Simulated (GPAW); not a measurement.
Records of electronic-structure calculations.

### Li K ELNES/XANES of N on a O site in Li3BrO from DFT

The cell holds 20 atoms: 4 Br, 1 N, 3 O and 12 Li. Its edges and angles: a = 7.025 Å, b = 7.025 Å, c = 7.025 Å, α = 70.5°, β = 70.5°, γ = 109.5°. It derives from Li3BrO. N on a O site, neutral, in a 20-site supercell of Li3BrO, atoms relaxed.

| Property | Result |
| --- | --- |
| method | X-ray absorption from dipole matrix elements to empty bands, plane-wave PAW PBE (and 2 further levels or steps) |
| program | GPAW 26.7.0 |
| settings of one run | absorber element Li, edge K, core hole XCH, cutoff 450 eV, 4×4×4 k-mesh, smearing width 0.1 eV, collinear spin, charge keyword -1 e, hole distance 7.025 Å, k mesh spectrum 5×5×5, empty bands 126, core width tabulated 0.036 eV, starting moments on N, summing to 0.5 μB |
| cost | 5 runs, 8.8 min in all on 4 MPI ranks of Arm Neoverse V2, shared host (the runs of this entry) |
| absorber and edge | Li K, atom 19 of the ground-state input (counted from 1) |
| surroundings | 2 O at 2.03 Å (linear; 4.5 Å from the defect atom) |
| highest intensity below 16 eV | 0.9 eV above the zero, height 3.04 |
| photon energy of the zero (spin-polarised hole, raw) | 55.5 eV (uncertain by a few eV) |

The Li K edge of atom 19, with 2 O at 2.03 Å (linear; 4.5 Å from the defect atom), has its highest intensity of the first 16 eV at 0.9 eV above the zero, near 56 eV in photon energy (uncertain by a few eV), 3.0 times the mean level of the first 20 eV (Gaussian full width 0.9 eV up to 4 eV, rising linearly to 3.5 eV at 25 eV). At the Li K edge of atom 19 polarisation matters most near 0.9 eV, where the curves differ by 4.4 on this scale.

[Hosts, paths, dates, database ids (printed as entryN), source tags and the programs' standing remarks are cut or masked in the printed files.]

[Lists of maxima count a maximum above −3 eV only where it reaches 4 % of the highest in the window and stands out from its surroundings by 2 % of it (1.5 % where it reaches 55 %); shoulders and weaker maxima are passed over, and of the rest the first, up to two pre-edge ones and the few strongest are named.]
